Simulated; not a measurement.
**Cost against accuracy in the optics of CdF2**

Settings are changed, step by step, from a base run on CdF2.

Main program and level: unnamed code; DFT, PBE, plane-wave PAW, default files, scalar-relativistic, independent-particle optical response without local fields.

## Step 1: Set-up

The structure is cubic, space group Fm-3m (No. 225). Conventional cell: a = 5.388 Å, b = 5.388 Å, c = 5.388 Å, α = 90.00°, β = 90.00°, γ = 90.00°. Nearest to Cd lie 8 F at 2.33 Å. Nearest to F lie 4 Cd at 2.33 Å. Farther neighbours and most contacts between anions are not listed.

## Step 2: Spectrum

The spectrum is a sum over vertical transitions between filled and empty bands at the fixed density, so many empty bands are needed.

input.yaml reads:

```yaml
crystal:
  lattice:
    - [0.0, 2.694, 2.694]
    - [2.694, 0.0, 2.694]
    - [2.694, 2.694, 0.0]
  atoms:
    - { symbol: Cd, position: [0.0, 0.0, 0.0] }
    - { symbol: F, position: [0.75, 0.75, 0.75] }
    - { symbol: F, position: [0.25, 0.25, 0.25] }
kpoints:
  mp_grid: { grid: [7, 7, 7] }
scf:
  occupations: { method: fixed }
hamiltonian:
  xc: pbe
  pseudopotentials: { kind: paw }
output:
  optics:
    e_range: [0, 20]
    de: 0.05
    sigma: 0.1
    nscf_kmesh: { grid: [10, 10, 10] }
    bands: auto
```

Started as:

```bash
> dft run input.yaml --threads 2 --pin off --max-ram 5120MiB --backend cpu --events-out ev --progress --plain --runs-dir out
```

Numbers of over 12 decimals in the logs are rounded to 6 here.

The log of the run:

```text
[...]
Crystal: 3 atoms, lattice volume = 39.104 Å³
Basis set: ecut = 420 eV, 749 PW (Γ)
Bands: 21, of which v1, the nominal top of the filled ones, is band 17 counted from 1 (16 counted from 0)
[...]
Space group: Fm-3m (ITA 225), of the structure as read, at distance tolerance 3.4e-5 Å
k-points: 20 of 343
[...]
preconditioner: auto → none  [insulator: Δε(μ)=3.159 eV  Ē_g=16.577 eV  n_scr=14 (ndim 8)  ℏωp=30.3 eV  f_vac=0.125  ε∞_Penn≈4.3]
[...]
SCF 1 converged in 8 iterations: F = -9872.135558 eV  dr2 = 1.70e-12
[...]
SCF converged after 8 iterations
Free energy (F): -9872.135558 eV
[...]
Fermi energy:    6.384815 eV
[...]
(head of the table of spectra)
# eps_inf(xx yy zz) = 2.945087 2.945087 2.945087
# eps_inf_bands = all
# eps_inf_summed_bands(xx yy zz) = 2.926167 2.926167 2.926167
# eps_inf_completed(xx yy zz) = 2.945087 2.945087 2.945087
# k_sum = mesh_cells
# eps2_relative_error = 0.0006
# eps_inf_relative_error = 0.0039
# f_sum_n_eff(xx yy zz) = 24.944784 24.944784 24.944784 of n_electrons = 34.000000
# f_sum_n_eff_momentum_only(xx yy zz) = 13.534339 13.534339 13.534339
# n_bands = 71
# n_bands_set_by = photon_energy
# valid_up_to_ev = 66.490894
# evaluated_top_ev = 168.650000
# all_electron_strengths = true
# band_completion = completed
# lanczos_steps = 4
# wanted_up_to_ev = 45.112883
# change_inside_cells = 0.0001 (estimated)
```

Wall time 31 s (2 threads of Intel Xeon Platinum 8259CL at 2.50GHz (Skylake/Cascade Lake), shared host); peak memory 0.75 GiB; 59 s of CPU time.

Numbers from this step:

| Quantity | Value |
| --- | --- |
| electronic dielectric constant ε∞, mean over x, y and z (by symmetry where fewer were run) | 2.945 |
| absorption onset, first axis (α over 10⁴ cm⁻¹, or the direct gap if that lies higher) | 3.852 eV |
| main peak of Im epsilon, first axis | 10.28 eV |
| centre of weight of the strongest loss peak in the window | 15.80 eV |
| photocurrent from vertical transitions in a film 500 nm thick on a perfect mirror (two passes), AM1.5G, no front reflection, all carriers collected | 0.1167 mA/cm² |
| least direct gap on the mesh | 3.598 eV |
| bands summed | 71 |
| spectra valid up to | 66.4909 eV |
| program's estimate of the k-sum error in Im epsilon | 0.06 % |
| electrons in the f-sum | 24.94 |

The Im ε, any direction has structure finer than the step of the table below, so its rows give means over 0.5 eV, whole bins alone (the curve runs from 0 to 20 eV). Peaks (eV: height): 8.95: 1.59, 10.30: 3.28, 12.40: 3.04, 13.70: 2.92, 17.75: 1.46.

Im ε, any direction against photon energy; means over each step:

```csv
photon energy (eV),"Im ε, any direction"
3.0,0
3.5,0.00910
4.0,0.261
4.5,0.862
5.0,1.11
5.5,1.23
6.0,1.29
6.5,1.32
7.0,1.33
7.5,1.33
8.0,1.17
8.5,0.999
9.0,1.37
9.5,1.21
10.0,2.36
10.5,2.74
11.0,1.25
11.5,0.958
12.0,1.63
12.5,2.36
13.0,1.61
13.5,2.46
14.0,2.71
14.5,2.51
15.0,1.82
15.5,1.19
16.0,1.12
16.5,1.02
17.0,0.701
17.5,1.31
18.0,1.11
18.5,0.934
19.0,0.809
19.5,0.611
```

## Step 3: Static response, r2SCAN

A static field by perturbation theory: the induced potential is included, and the Born charges come with it.

This step: DFT, r2SCAN, plane-wave PAW, default files, scalar-relativistic, static field response by perturbation theory with local fields.

input.yaml, the sections that differ from step 2:

```yaml
hamiltonian:
  xc: r2scan
  pseudopotentials: { kind: paw }
dielectric: {}
# crystal, kpoints, scf: as in step 2
# output: removed
```

The log of the run:

```text
[...]
Crystal: 3 atoms, lattice volume = 39.104 Å³
Basis set: ecut = 500 eV, 965 PW (Γ), exchange–correlation on 120×120×120 points (64 copies of the dense FFT grid, shifted against one another)
Bands: 21, of which v1, the nominal top of the filled ones, is band 17 counted from 1 (16 counted from 0)
[...]
k-points: 40 of 343 (irreducible under 8 space group operations, time reversal used)
[...]
SCF 1 converged in 8 iterations: F = -9889.378130 eV  dr2 = 4.30e-11
[...]
DFPT response loops at Γ: preconditioner auto → none (the input reference at scf.mixing.eps_inf says where Resta's filter doesn't serve); β = 0.50; Broyden in place of MSR1
SCF converged after 8 iterations
Free energy (F): -9889.378130 eV
[...]
Fermi energy:    5.817341 eV
[...]
ε∞ (high-frequency dielectric tensor):
[...]
```

Wall time 14 s (2 threads); peak memory 0.77 GiB.

Numbers from this step:

* electronic dielectric constant ε∞, mean over x, y and z (by symmetry where fewer were run): 2.646

ε∞ with local fields:

```
2.65 0.00 0.00
0.00 2.65 0.00
0.00 0.00 2.65
```

Diagonal elements. Born, by row:

```csv
atom,Z*xx (e),Z*yy (e),Z*zz (e)
Cd1,2.443,2.443,2.443
F2,-1.221,-1.221,-1.221
F3,-1.221,-1.221,-1.221
```

The ε∞ with local fields is isotropic, 2.65.

## Step 4: Norm-conserving files

Against step 2, at the same geometry, the potentials and the cutoff change.

Another family of potentials for the same physics.

This step: DFT, PBE, plane waves, norm-conserving files, scalar-relativistic, independent-particle optical response without local fields.

input.yaml, the sections that differ from step 3:

```yaml
hamiltonian:
  xc: pbe
  pseudopotentials: { kind: nc }
output:
  optics:
    e_range: [0, 20]
    de: 0.05
    sigma: 0.1
    nscf_kmesh: { grid: [10, 10, 10] }
    bands: auto
# crystal, kpoints, scf: as in step 3
# dielectric: removed
```

The cutoff isn't typed and follows the default for these files.

The log of the run:

```text
[...]
Crystal: 3 atoms, lattice volume = 39.104 Å³
Basis set: ecut = 1320 eV, 4279 PW (Γ)
Bands: 21, of which v1, the nominal top of the filled ones, is band 17 counted from 1 (16 counted from 0)
[...]
k-points: 20 of 343
[...]
SCF 1 converged in 8 iterations: F = -6135.364819 eV  dr2 = 2.55e-8
[...]
SCF converged after 8 iterations
Free energy (F): -6135.364819 eV
[...]
Fermi energy:    6.466763 eV
[...]
(head of the table of spectra)
# eps_inf(xx yy zz) = 2.942678 2.942678 2.942678
# eps_inf_bands = all
# eps_inf_summed_bands(xx yy zz) = 2.921485 2.921485 2.921485
# eps_inf_completed(xx yy zz) = 2.942678 2.942678 2.942678
# k_sum = mesh_cells
# eps2_relative_error = 0.0007
# eps_inf_relative_error = 0.0040
# f_sum_n_eff(xx yy zz) = 25.106042 25.106042 25.106042 of n_electrons = 34.000000
# f_sum_n_eff_momentum_only(xx yy zz) = 29.215136 29.215136 29.215136
# n_bands = 71
# n_bands_set_by = photon_energy
# valid_up_to_ev = 66.527333
# evaluated_top_ev = 168.750000
# band_completion = completed
# lanczos_steps = 7
# wanted_up_to_ev = 45.112883
# change_inside_cells = 0.0001 (estimated)
```

The job ended after 40 s (2 threads; peak memory 1 GiB).

Numbers from this step:

```
electronic dielectric constant ε∞, mean over x, y and z (by symmetry where fewer were run)                                                          : 2.943
absorption onset, first axis (α over 10⁴ cm⁻¹, or the direct gap if that lies higher)                                                               : 3.844 eV
centre of weight of the strongest loss peak in the window                                                                                           : 15.81 eV
photocurrent from vertical transitions in a film 500 nm thick on a perfect mirror (two passes), AM1.5G, no front reflection, all carriers collected : 0.1214 mA/cm²
least direct gap on the mesh                                                                                                                        : 3.595 eV
spectra valid up to                                                                                                                                 : 66.5273 eV
program's estimate of the k-sum error in Im epsilon                                                                                                 : 0.07 %
electrons in the f-sum                                                                                                                              : 25.11
```

The Im ε has structure finer than the step of the table below, so its rows give means over 1 eV, whole bins alone (the curve runs from 0 to 20 eV). Peaks (eV: height): base run 8.9: 1.59, 10.3: 3.28, 12.4: 3.04, 13.7: 2.92, 17.8: 1.46; norm-conserving files 8.9: 1.58, 10.3: 3.26, 12.4: 3.04, 13.7: 2.9, 17.8: 1.46.

The runs together. Table of Im ε by photon energy; means over each step:

```csv
photon energy (eV),base run,norm-conserving files
3,2.1e-5,2.5e-5
4,0.328,0.337
5,1.09,1.09
6,1.29,1.29
7,1.33,1.33
8,1.16,1.16
9,1.23,1.23
10,2.27,2.26
11,1.45,1.43
12,1.77,1.77
13,1.82,1.80
14,2.67,2.66
15,1.85,1.86
16,1.13,1.13
17,0.866,0.856
18,1.15,1.15
19,0.802,0.809
```

ε∞ hardly moves (2.945 to 2.943), the least direct gap hardly moves (3.598 to 3.595 eV), the onset hardly moves (3.852 to 3.844 eV) and the main peak stays at 10.3 eV, at 1.3 times the base run's time.

## Step 5: Spin-orbit coupling

Spin-orbit coupling splits p, d and f bands, most on heavy atoms, and doubles the states to solve for.

This step: DFT, PBE, plane-wave PAW, default files, with spin-orbit coupling, independent-particle optical response without local fields.

input.yaml, the sections that differ from step 4:

```yaml
hamiltonian:
  xc: pbe
  pseudopotentials: { kind: paw_fr }
magnetization:
  noncollinear: true
  spin_orbit: true
output:
  optics:
    e_range: [0, 15]
    de: 0.05
    sigma: 0.1
    nscf_kmesh: { grid: [10, 10, 10] }
    bands: { spectra_wanted_up_to: 15 }
# crystal, kpoints, scf: as in step 4
```

The log of the run:

```text
[...]
Crystal: 3 atoms, lattice volume = 39.104 Å³
Basis set: ecut = 420 eV, 749 PW (Γ)
Bands: 42, of which v1, the nominal top of the filled ones, is band 34 counted from 1 (33 counted from 0)
[...]
k-points: 20 of 343
[...]
SCF 1 converged in 9 iterations: F = -9874.821314 eV  dr2 = 3.40e-12
[...]
SCF converged after 9 iterations
Magnetization: |M| = 0.0000 μB,  M = (+0.0000, +0.0000, +0.0000) μB
[...]
Free energy (F): -9874.821314 eV
[...]
Fermi energy:    6.390646 eV
[...]
(head of the table of spectra)
# eps_inf(xx yy zz) = 2.947420 2.947420 2.947420
# eps_inf_bands = all
# eps_inf_summed_bands(xx yy zz) = 2.678478 2.678478 2.678478
# eps_inf_completed(xx yy zz) = 2.947420 2.947420 2.947420
# k_sum = mesh_cells
# eps2_relative_error = 0.0031
# eps_inf_relative_error = 0.0040
# f_sum_n_eff(xx yy zz) = 10.564944 10.564944 10.564944 of n_electrons = 34.000000
# f_sum_n_eff_momentum_only(xx yy zz) = 7.431847 7.431847 7.431847
# n_bands = 60
# n_bands_set_by = photon_energy
# valid_up_to_ev = 23.971890
# evaluated_top_ev = 129.650000
# all_electron_strengths = true
# band_completion = completed
# lanczos_steps = 8
# wanted_up_to_ev = 15.000000
# change_inside_cells = 0.0005 (estimated)
```

It took 71 s on 2 threads; peak memory 1.3 GiB.

This step gave:

| Item | Value |
| --- | --- |
| electronic dielectric constant ε∞, mean over x, y and z (by symmetry where fewer were run) | 2.947 |
| absorption onset, first axis (α over 10⁴ cm⁻¹, or the direct gap if that lies higher) | 3.846 eV |
| main peak of Im epsilon, first axis | 10.26 eV |
| photocurrent from vertical transitions in a film 500 nm thick on a perfect mirror (two passes), AM1.5G, no front reflection, all carriers collected | 0.1304 mA/cm² |
| least direct gap on the mesh | 3.513 eV |
| bands summed | 60 |
| spectra valid up to | 23.97 eV |
| program's estimate of the k-sum error in Im epsilon | 0.31 % |
| electrons in the f-sum | 10.56 |

The runs together. Im ε against photon energy; read off at these points:

```csv
photon energy (eV),base run,spin-orbit coupling
3.0,0,0
4.0,0.190,0.198
5.0,1.11,1.11
6.0,1.29,1.29
7.0,1.33,1.33
8.0,1.19,1.19
9.0,1.55,1.54
10.0,2.35,2.40
10.2,3.10,3.16
10.3,3.28,3.23
11.0,1.14,1.14
12.0,1.55,1.63
12.4,3.04,2.95
13.0,1.52,1.52
13.7,2.92,2.77
14.0,2.77,2.51
15.0,1.59,1.74
16.0,1.15,-
17.0,0.648,-
17.8,1.42,-
18.0,1.01,-
19.0,0.777,-
20.0,0.870,-
```

ε∞ stays at 2.95, the least direct gap goes from 3.60 to 3.51 eV, the onset stays at 3.85 eV and the main peak stays at 10.3 eV, at 2.3 times the base run's time.

## Step 6: All-electron LAPW

The same functional with all electrons and no frozen core.

This step: DFT, PBE, all-electron LAPW, scalar-relativistic, independent-particle optical response without local fields.

input.yaml, the sections that differ from step 5:

```yaml
hamiltonian:
  xc: pbe
  pseudopotentials: { kind: all_electron, lapw: {} }
output:
  optics:
    e_range: [0, 20]
    de: 0.05
    sigma: 0.1
    nscf_kmesh: { grid: [13, 13, 13] }
    bands: { spectra_wanted_up_to: 20 }
# crystal, kpoints, scf: as in step 5
# magnetization: removed
```

The log of the run:

```text
[...]
Crystal: 3 atoms, lattice volume = 39.104 Å³
Basis set: ecut = 366.400659 eV, 609 PW (Γ), exchange–correlation at level 2
Bands: 27, of which v1, the nominal top of the filled ones, is band 22 counted from 1 (21 counted from 0)
[...]
k-points: 20 of 343
[...]
SCF 1 converged in 10 iterations: F = -157673.972808 eV  dr2 = 8.11e-13
[...]
SCF converged after 10 iterations
Free energy (F): -157673.972808 eV
[...]
Fermi energy:    7.031001 eV
[...]
(head of the table of spectra)
# eps_inf(xx yy zz) = 2.876212 2.876212 2.876212
# eps_inf_bands = summed_not_served
# eps_inf_summed_bands(xx yy zz) = 2.876212 2.876212 2.876212
# eps_inf_relative_error = 0.0004
# f_sum_n_eff(xx yy zz) = 20.190779 20.190779 20.190779 of n_electrons = 44.000000
# n_bands = 53
# n_bands_set_by = photon_energy
# valid_up_to_ev = 45.360372
# evaluated_top_ev = 436.600000
```

The job ended after 44 s (2 threads; peak memory 0.48 GiB; 85 s of CPU time).

Read-outs, printed or worked out from the files:

- electronic dielectric constant ε∞, mean over x, y and z (by symmetry where fewer were run): 2.876
- centre of weight of the strongest loss peak in the window: 16.59 eV
- least direct gap on the mesh: 3.595 eV
- bands summed: 53
- spectra valid up to: 45.36 eV
- electrons in the f-sum: 20.19

The sum runs over mesh points 0.16 Å⁻¹ apart with no interpolation, so peaks are partly noise of the mesh and static values carry its error.

(Continued in part 2 of 2.)

[Logs are printed without paths, hosts, clocks, repeated set-up lines and the standing remarks that a program may print on its own settings, such as how far it seeks lower states.]

[Hosts, paths, dates, database ids (printed as entryN), source tags and the programs' standing remarks are cut or masked in the printed files.]
